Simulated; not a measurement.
# BAsO4: complex band structure, part 2 of 3

Aim: the decay constants that govern tunnelling through BAsO4.

PBE DFT, plane waves, PAW files (the session's first sound run).

So far, gap on the k-mesh (eV): step 2 (the bulk crystal and its band edges) 4.77.

## 5. Decaying states in the gap, plane (100), k-mesh 10×10×10

Level of this step: PBE DFT, plane waves, PAW files; complex bands by layer matching along the plane's normal.

The same for the (100) plane, at (0, 0) and (0, -0.5), to see how the decay depends on direction.

input.yaml reads:

```yaml
crystal:
  lattice:
    - [4.4918701636, 0.0, 0.0]
    - [0.0, 6.811858207, 0.0]
    - [2.2459350818, 3.4059291035, 2.2459350818]
  atoms:
    - { symbol: B, position: [0.5, 0.25, 0.0] }
    - { symbol: As, position: [0.0, 0.0, 0.0] }
    - { symbol: O, position: [0.56440895, 0.97336011, 0.31830999] }
    - { symbol: O, position: [0.11728106, 0.14392095, 0.44712789] }
    - { symbol: O, position: [0.43559105, 0.2916701, 0.68169001] }
    - { symbol: O, position: [0.88271894, 0.59104884, 0.55287211] }
kpoints:
  mp_grid: { grid: [10, 10, 10] }
scf:
  occupations: { method: fixed }
hamiltonian:
  xc: pbe
output:
  eigenvalues: true
  transmission:
    leads: [[0, 0]]
    kpoints: [[0.0, 0.0], [0.0, -0.5]]
    e_range: [-1.0, 5.75]
    de: 0.13
```

The run is started by

```sh
$ dft run input.yaml --threads 2 --pin off --max-ram 4096MiB --backend cpu --events-out ev --progress --plain --runs-dir out
```

Numbers of over 12 decimals in the logs are rounded to 6 here.

The program printed:

```text
[...]
Crystal: 6 atoms, lattice volume = 68.721 Å³
Basis set: ecut = 420 eV, 1339 PW (Γ)
Bands: 27, of which v1, the nominal top of the filled ones, is band 21 counted from 1 (20 counted from 0)
Symmetry: 4 space group operations
[...]
k-points: 144 of 1000 (time reversal used)
[...]
SCF iter   1: F=—  HF=-7281.884342 eV  |F-HF|=—  |Δ(HF+E_count)|=         —  Δρ=1.52e-3  dr2=4.35e-4  ethr=1.77e-3  ⟨swp⟩=4.9  Hψ=15907  notcnv=0  defer=537
[...]
SCF iter   6: F=-7281.885553 eV  HF=-7281.885553 eV  |F-HF|=9.04e-9  |Δ(HF+E_count)|=   2.46e-8  Δρ=5.36e-6  dr2=1.51e-8  ethr=1.19e-10  ⟨swp⟩=7.1  Hψ=16640  notcnv=0
SCF 1 converged in 6 iterations: F = -7281.885553 eV  dr2 = 1.51e-8
[...]
transmission: 3 of 6 steps passed
transmission: 6 of 6 steps passed
SCF converged after 6 iterations
Free energy (F): -7281.885553 eV
[...]
Internal energy: -7281.885553 eV  (E = F + TS)
E sigma→0 (E₀):  -7281.885553 eV
Fermi energy:    3.625723 eV
[...]
--- Band table (eV; the first three rows and the last of 144) ---
  k-point 0: bands = [... 17 lower, 2.9140, 3.1018, 3.1018, 3.1588, 8.3738, 11.3833, 13.4491, 13.4491, ... 2 higher]
  k-point 1: bands = [... 17 lower, 2.8310, 2.9562, 3.1697, 3.2301, 8.7305, 11.5844, 13.0163, 13.3809, ... 2 higher]
  k-point 2: bands = [... 17 lower, 2.4218, 2.9959, 3.1763, 3.3961, 9.3002, 11.7691, 12.6463, 13.3077, ... 2 higher]
  k-point 143: bands = [... 17 lower, 2.9548, 3.2230, 3.2647, 3.3767, 9.4578, 12.2597, 12.4517, 12.8924, ... 2 higher]
--- Transmission ---
  basis      : 269 plane waves across, 3 finite elements along
  points     : 2, as listed
[...]
crystal 0  : B1As1O4, at the sites [0, 0], period 2.2459 Å: whole cells are its period
[...]
channels       : 0.000000e0 a spin
[...]
slowest decay  : 0.4375 /Å at (0.0000, 0.0000)
```

Wall time 2.1 min (2 threads of Arm Neoverse N1, shared host); peak memory 0.77 GiB.

This step gave:

- Fermi energy: 3.626 eV
- gap on the k-mesh: 4.748 eV
- level to which the leads are filled: 2.374 eV from the Fermi level
- decay constant at the filling level, zone centre: 0.4375 Å⁻¹
- decay constant at the filling level, slowest listed point: 0.4375 Å⁻¹

K parallel (0, 0); values up to 1.5 1/Å, a degenerate pair printed once or twice; energies at which all values exceed this have no row. Table of Im kz of the slowest decaying states by energy, zero at the highest filled level on the SCF mesh:

```
energy (eV)  decay 1 (Å⁻¹)  decay 2 (Å⁻¹)  decay 3 (Å⁻¹)  decay 4 (Å⁻¹)
      -1.00          0.264          0.329          0.361          0.662
      -0.61          0.159          0.193          0.465          0.612
      -0.35          0.141          0.230          0.246          0.526
       0.04          0.202          0.298          0.313          0.317
       0.30          0.349          0.412          0.449          0.477
       0.69          0.389          0.505          0.540          0.652
       0.95          0.408          0.550          0.578          0.698
       1.34          0.427          0.603          0.619          0.726
       1.60          0.435          0.632          0.640          0.742
       1.99          0.440          0.664          0.667          0.760
       2.38          0.437          0.681          0.695          0.774
       2.64          0.431          0.690          0.710          0.781
       3.03          0.415          0.696          0.728          0.791
       3.29          0.399          0.697          0.738          0.798
       3.68          0.364          0.691          0.748          0.808
       3.94          0.330          0.684          0.752          0.814
       4.33          0.255          0.668          0.755          0.824
       4.59          0.164          0.654          0.753          0.831
       4.98          0.625          0.746          0.794          0.846
       5.24          0.599          0.737          0.763          0.863
       5.63          0.547          0.711          0.713          0.885
```

K parallel (0, -0.5); values up to 1.5 1/Å, a degenerate pair printed once or twice; energies at which all values exceed this have no row. The Im kz of the slowest decaying states by energy, zero at the highest filled level on the SCF mesh:

```
energy (eV)  decay 1 (Å⁻¹)  decay 2 (Å⁻¹)  decay 3 (Å⁻¹)  decay 4 (Å⁻¹)
      -1.00          0.152          0.152          0.295          0.295
      -0.74          0.368          0.453          0.977              -
      -0.48          0.164          0.347          0.381           1.01
      -0.22          0.205          0.276          0.276          0.284
       0.04          0.139          0.401          0.453          0.484
       0.30          0.345          0.460          0.460          0.533
       0.56          0.447          0.502          0.588          0.670
       0.82          0.519          0.534          0.534          0.630
       1.08          0.560          0.575          0.665          0.773
       1.34          0.581          0.619          0.695          0.811
       1.60          0.599          0.655          0.721          0.844
       1.86          0.614          0.684          0.745          0.872
       2.12          0.626          0.708          0.767          0.896
       2.51          0.639          0.735          0.796          0.926
       2.77          0.645          0.749          0.813          0.944
       3.03          0.649          0.760          0.828          0.828
       3.29          0.651          0.768          0.841          0.971
       3.55          0.651          0.774          0.852          0.982
       3.81          0.649          0.778          0.861          0.990
       4.07          0.643          0.780          0.780          0.866
       4.33          0.635          0.780          0.869          0.998
       4.59          0.623          0.778          0.870          0.995
       4.85          0.605          0.773          0.866          0.986
       5.11          0.578          0.764          0.860          0.970
       5.37          0.531          0.749          0.851          0.945
       5.63          0.396          0.396          0.722          0.839
```

At the listed wavevectors the last open channel is at -0.09 eV and the next at +4.85 eV on the grid. At +2.38 eV, the grid energy nearest the filling level (the middle of the gap on the SCF mesh), the slowest state at the listed wavevectors decays with κ = 0.438 Å⁻¹, its amplitude falling by e over 2.3 Å; the first such run, plane (001), gave 0.433 Å⁻¹.

## 6. Band edges under strain, strain -0.03

This step: PBE DFT, plane waves, PAW files.

The edges again under strain -0.03, with the ions at fixed fractions.

input.yaml reads:

```yaml
crystal:
  lattice:
    - [4.4918701636, 0.0, 0.0]
    - [0.0, 4.4918701636, 0.0]
    - [2.2459350818, 2.2459350818, 3.3037512304]
  atoms:
    - { symbol: B, position: [0.25, 0.75, 0.5] }
    - { symbol: As, position: [0.0, 0.0, 0.0] }
    - { symbol: O, position: [0.97336011, 0.85607905, 0.73496979] }
    - { symbol: O, position: [0.14392095, 0.7083299, 0.26503021] }
    - { symbol: O, position: [0.2916701, 0.40895116, 0.73496979] }
    - { symbol: O, position: [0.59104884, 0.02663989, 0.26503021] }
kpoints:
  mp_grid: { grid: [7, 7, 7] }
  band_path: { path: [VBM, CBM], npoints: 30 }
scf:
  occupations: { method: fixed }
hamiltonian:
  xc: pbe
output:
  eigenvalues: true
```

The program printed:

```text
[...]
Crystal: 6 atoms, lattice volume = 66.659 Å³
Basis set: ecut = 420 eV, 1299 PW (Γ)
Bands: 27, of which v1, the nominal top of the filled ones, is band 21 counted from 1 (20 counted from 0)
Symmetry: 4 space group operations
[...]
k-points: 52 of 343 (time reversal used)
[...]
SCF iter   1: F=—  HF=-7281.780876 eV  |F-HF|=—  |Δ(HF+E_count)|=         —  Δρ=1.62e-3  dr2=4.81e-4  ethr=1.77e-3  ⟨swp⟩=5.0  Hψ=5589  notcnv=0  defer=199
[...]
SCF iter   6: F=-7281.782859 eV  HF=-7281.782859 eV  |F-HF|=8.41e-9  |Δ(HF+E_count)|=   1.54e-7  Δρ=6.22e-6  dr2=1.32e-8  ethr=2.38e-10  ⟨swp⟩=9.1  Hψ=5318  notcnv=0
SCF 1 converged in 6 iterations: F = -7281.782859 eV  dr2 = 1.32e-8
[...]
NSCF: frozen V_eff on 36 k-points
[...]
SCF converged after 6 iterations
Free energy (F): -7281.782859 eV
[...]
Internal energy: -7281.782859 eV  (E = F + TS)
E sigma→0 (E₀):  -7281.782859 eV
Fermi energy:    3.953209 eV
[...]
--- Band table (eV; the first three rows and the last of 52) ---
  k-point 0: bands = [... 17 lower, 3.1856, 3.4134, 3.4134, 3.5481, 8.9681, 11.8181, 14.1866, 14.1866, ... 2 higher]
  k-point 1: bands = [... 17 lower, 2.9986, 3.1997, 3.4938, 3.4938, 9.3761, 11.9977, 13.8119, 13.8119, ... 2 higher]
  k-point 2: bands = [... 17 lower, 2.5027, 2.6148, 3.7127, 3.7127, 10.1516, 12.2972, 13.1341, 13.1341, ... 2 higher]
  k-point 51: bands = [... 17 lower, 3.2250, 3.5302, 3.7036, 3.7488, 10.1170, 12.7605, 12.9602, 13.8158, ... 2 higher]
```

Elapsed: 31 s, on 2 threads; peak memory 0.38 GiB; 47 s of CPU time.

This step gave:

- free energy: -7281.7829 eV
- Fermi energy: 3.953 eV
- gap on the k-mesh: 5.015 eV
- gap on path: 4.992 eV, by band count; negative where bands overlap
- direct gap on path: 5.420 eV
- edge places on path: 0, 0.8457 1/A along the path

The electronic bands at the labelled points (eV, zero at the Fermi level (highest filled level under fixed occupations); # counts the bands kept):

```
  point     #8     #9    #10    #11   #12   #13
    VBM  -1.15  -0.85  -0.32   0.02  6.09  8.67
halfway  -0.91  -0.66  -0.52  -0.23  5.69  8.25
    CBM  -0.77  -0.54  -0.54  -0.41  5.01  7.86
```

The searched edges give 4.99 eV, under the 5.01 eV of the mesh, which misses an edge.

## 7. Complex bands under strain, strain -0.03

This step: PBE DFT, plane waves, PAW files; complex bands by layer matching along the plane's normal.

The complex bands of the strained cell.

input.yaml, as its differences from that of step 6:

```diff
@@ -14,3 +14,2 @@
   mp_grid: { grid: [7, 7, 7] }
-  band_path: { path: [VBM, CBM], npoints: 30 }
 scf:
@@ -21 +20,6 @@
   eigenvalues: true
+  transmission:
+    leads: [[0, 0]]
+    kpoints: [[0.0, 0.0], [0.0, -0.5]]
+    e_range: [-1.0, 5.99]
+    de: 0.14
```

The program printed:

```text
[...]
Crystal: 6 atoms, lattice volume = 66.659 Å³
Basis set: ecut = 420 eV, 1299 PW (Γ)
Bands: 27, of which v1, the nominal top of the filled ones, is band 21 counted from 1 (20 counted from 0)
Symmetry: 4 space group operations
[...]
k-points: 52 of 343 (time reversal used)
[...]
SCF iter   1: F=—  HF=-7281.780876 eV  |F-HF|=—  |Δ(HF+E_count)|=         —  Δρ=1.62e-3  dr2=4.81e-4  ethr=1.77e-3  ⟨swp⟩=5.0  Hψ=5589  notcnv=0  defer=199
[...]
SCF iter   6: F=-7281.782859 eV  HF=-7281.782859 eV  |F-HF|=8.41e-9  |Δ(HF+E_count)|=   1.54e-7  Δρ=6.22e-6  dr2=1.32e-8  ethr=2.38e-10  ⟨swp⟩=9.1  Hψ=5318  notcnv=0
SCF 1 converged in 6 iterations: F = -7281.782859 eV  dr2 = 1.32e-8
[...]
transmission: 5 of 10 steps passed
transmission: 10 of 10 steps passed
SCF converged after 6 iterations
Free energy (F): -7281.782859 eV
[...]
Internal energy: -7281.782859 eV  (E = F + TS)
E sigma→0 (E₀):  -7281.782859 eV
Fermi energy:    3.953209 eV
[...]
--- Band table (eV; the first three rows and the last of 52) ---
  k-point 0: bands = [... 17 lower, 3.1856, 3.4134, 3.4134, 3.5481, 8.9681, 11.8181, 14.1866, 14.1866, ... 2 higher]
  k-point 1: bands = [... 17 lower, 2.9986, 3.1997, 3.4938, 3.4938, 9.3761, 11.9977, 13.8119, 13.8119, ... 2 higher]
  k-point 2: bands = [... 17 lower, 2.5027, 2.6148, 3.7127, 3.7127, 10.1516, 12.2972, 13.1341, 13.1341, ... 2 higher]
  k-point 51: bands = [... 17 lower, 3.2250, 3.5302, 3.7036, 3.7488, 10.1170, 12.7605, 12.9602, 13.8158, ... 2 higher]
--- Transmission ---
  basis      : 177 plane waves across, 5 finite elements along
  points     : 2, as listed
[...]
crystal 0  : O4As1B1, at the sites [0, 0], period 3.3038 Å: whole cells are its period
[...]
channels       : 0.000000e0 a spin
[...]
slowest decay  : 0.4404 /Å at (0.0000, 0.0000)
```

It took 43 s on 2 threads; peak memory 0.52 GiB.

Numbers from this step:

| Property | Result |
| --- | --- |
| level to which the leads are filled | 2.507 eV from the Fermi level |
| decay constant at the filling level, zone centre | 0.4404 Å⁻¹ |
| decay constant at the filling level, slowest listed point | 0.4404 Å⁻¹ |

K parallel (0, 0); values up to 1.5 1/Å, a degenerate pair printed once or twice; energies at which all values exceed this have no row. Im kz of the slowest decaying states against energy, zero at the highest filled level on the SCF mesh:

```
energy (eV)  decay 1 (Å⁻¹)  decay 2 (Å⁻¹)  decay 3 (Å⁻¹)  decay 4 (Å⁻¹)
      -1.00          0.417          0.516          0.528              -
      -0.72          0.151          0.151          0.303          0.482
      -0.30          0.136          0.375          0.551          0.658
      -0.02          0.247          0.474          0.585          0.694
       0.40          0.333          0.447          0.447          0.582
       0.68          0.370          0.540          0.540          0.640
       1.10          0.407          0.628          0.668          0.714
       1.38          0.423          0.669          0.680          0.757
       1.80          0.438          0.693          0.712          0.817
       2.08          0.442          0.699          0.734          0.843
       2.36          0.442          0.703          0.750          0.853
       2.78          0.434          0.706          0.768          0.865
       3.06          0.424          0.706          0.775          0.872
       3.48          0.399          0.702          0.781          0.879
       3.76          0.375          0.698          0.782          0.882
       4.18          0.324          0.687          0.779          0.885
       4.46          0.274          0.678          0.775          0.885
       4.88          0.143          0.661          0.763          0.884
       5.16          0.646          0.752          0.881           1.28
       5.58          0.620          0.731          0.874           1.27
       5.86          0.598          0.714          0.868           1.26
```

K parallel (0, -0.5); values up to 1.5 1/Å, a degenerate pair printed once or twice; energies at which all values exceed this have no row. Table of Im kz of the slowest decaying states by energy, zero at the highest filled level on the SCF mesh:

```
energy (eV)  decay 1 (Å⁻¹)  decay 2 (Å⁻¹)  decay 3 (Å⁻¹)  decay 4 (Å⁻¹)
      -1.00          0.181          0.381          0.457              -
      -0.72          0.347          0.525              -              -
      -0.44          0.143          0.578              -              -
      -0.16          0.351          0.630              -              -
      -0.02          0.445          0.652              -              -
       0.12          0.204          0.509          0.673              -
       0.40          0.368          0.603          0.697          0.719
       0.68          0.454          0.671          0.706          0.766
       0.96          0.514          0.722          0.725          0.795
       1.24          0.559          0.738          0.769          0.816
       1.52          0.594          0.753          0.806          0.831
       1.80          0.623          0.766          0.836          0.841
       2.08          0.647          0.778          0.849          0.862
       2.36          0.666          0.789          0.853          0.884
       2.50          0.674          0.794          0.853          0.893
       2.78          0.687          0.804          0.853          0.909
       3.06          0.697          0.814          0.849          0.923
       3.34          0.703          0.833          0.933           1.43
       3.62          0.705          0.833          0.942           1.42
       3.90          0.703          0.832          0.948           1.41
       4.18          0.696          0.830          0.953           1.40
       4.46          0.683          0.827          0.957           1.39
       4.74          0.663          0.824          0.959           1.39
       5.02          0.633          0.820          0.960           1.39
       5.30          0.587          0.817          0.961           1.39
       5.58          0.517          0.816          0.961           1.42
       5.86          0.394          0.816          0.961           1.44
```

At the listed wavevectors the last open channel is at -0.02 eV and the next at +5.02 eV on the grid. At +2.50 eV, the grid energy nearest the filling level (the middle of the gap on the SCF mesh), the slowest state at the listed wavevectors decays with κ = 0.440 Å⁻¹, its amplitude falling by e over 2.3 Å; the first such run, plane (001), gave 0.433 Å⁻¹ over as many of its listed wavevectors.

## 8. Band edges under strain, k-mesh 6×6×6, strain 0.03

This step: PBE DFT, plane waves, PAW files.

The edges again under strain +0.03, with the ions at fixed fractions.

input.yaml, as its differences from that of step 7:

```diff
@@ -4,3 +4,3 @@
     - [0.0, 4.4918701636, 0.0]
-    - [2.2459350818, 2.2459350818, 3.3037512304]
+    - [2.2459350818, 2.2459350818, 3.5081069766]
   atoms:
@@ -13,3 +13,4 @@
 kpoints:
-  mp_grid: { grid: [7, 7, 7] }
+  mp_grid: { grid: [6, 6, 6] }
+  band_path: { path: [VBM, CBM], npoints: 30 }
 scf:
@@ -20,6 +21 @@
   eigenvalues: true
-  transmission:
-    leads: [[0, 0]]
-    kpoints: [[0.0, 0.0], [0.0, -0.5]]
-    e_range: [-1.0, 5.99]
-    de: 0.14
```

The program printed:

```text
[...]
Crystal: 6 atoms, lattice volume = 70.783 Å³
Basis set: ecut = 420 eV, 1355 PW (Γ)
Bands: 27, of which v1, the nominal top of the filled ones, is band 21 counted from 1 (20 counted from 0)
Symmetry: 4 space group operations
[...]
k-points: 36 of 216 (time reversal used)
[...]
SCF iter   1: F=—  HF=-7281.908505 eV  |F-HF|=—  |Δ(HF+E_count)|=         —  Δρ=1.47e-3  dr2=4.31e-4  ethr=1.77e-3  ⟨swp⟩=4.9  Hψ=3987  notcnv=0  defer=135
[...]
SCF iter   6: F=-7281.909929 eV  HF=-7281.909929 eV  |F-HF|=2.97e-9  |Δ(HF+E_count)|=   4.32e-9  Δρ=2.24e-6  dr2=4.07e-9  ethr=3.55e-11  ⟨swp⟩=7.0  Hψ=4117  notcnv=0
SCF 1 converged in 6 iterations: F = -7281.909929 eV  dr2 = 4.07e-9
[...]
SCF converged after 6 iterations
Free energy (F): -7281.909929 eV
[...]
Internal energy: -7281.909929 eV  (E = F + TS)
E sigma→0 (E₀):  -7281.909929 eV
Fermi energy:    3.329447 eV
[...]
--- Band table (eV; the first three rows and the last of 36) ---
  k-point 0: bands = [... 17 lower, 2.6346, 2.7983, 2.8360, 2.8360, 7.7964, 10.9744, 12.7449, 12.7449, ... 2 higher]
  k-point 1: bands = [... 17 lower, 2.3105, 2.4102, 2.9997, 2.9997, 8.2645, 11.1678, 12.3559, 12.3559, ... 2 higher]
  k-point 2: bands = [... 17 lower, 1.7184, 1.8285, 3.2218, 3.2218, 9.0355, 11.4494, 11.7311, 11.7311, ... 2 higher]
  k-point 35: bands = [... 17 lower, 2.6750, 2.9543, 2.9798, 3.1080, 8.8109, 11.6655, 12.1503, 12.3196, ... 2 higher]
```

It took 28 s on 2 threads; peak memory 0.32 GiB; 41 s of CPU time.

Numbers from this step:

```yaml
free_energy: -7281.9099 eV
fermi_energy: 3.329 eV
gap_on_the_k_mesh: 4.467 eV
gap_on_path: 4.467 eV, by band count; negative where bands overlap
direct_gap_on_path: 4.960 eV
edge_places_on_path: 0, 0.8955 1/A along the path
```

Electronic bands along the path, in eV, zero at the Fermi level (highest filled level under fixed occupations); v1 is the highest filled band, c1 the lowest empty one:

```
  point     v4     v3     v2     v1    c1    c2
    VBM  -1.95  -1.71   0.00   0.00  6.02  8.13
halfway  -1.31  -1.24  -0.22  -0.22  5.34  7.99
    CBM  -0.69  -0.53  -0.49  -0.49  4.47  7.64
```

The searched edges give 4.47 eV, as on the mesh.

Between step 6 and this run (strain 0.03 and k-mesh 6×6×6) the value for the gap on the k-mesh moves from 5.01 eV to 4.47 eV.

[end of part 2 of 3]

[Logs are printed without paths, hosts, clocks, repeated set-up lines and the standing remarks that a program may print on its own settings, such as how far it seeks lower states.]

[Hosts, paths, dates, database ids (printed as entryN), source tags and the programs' standing remarks are cut or masked in the printed files.]
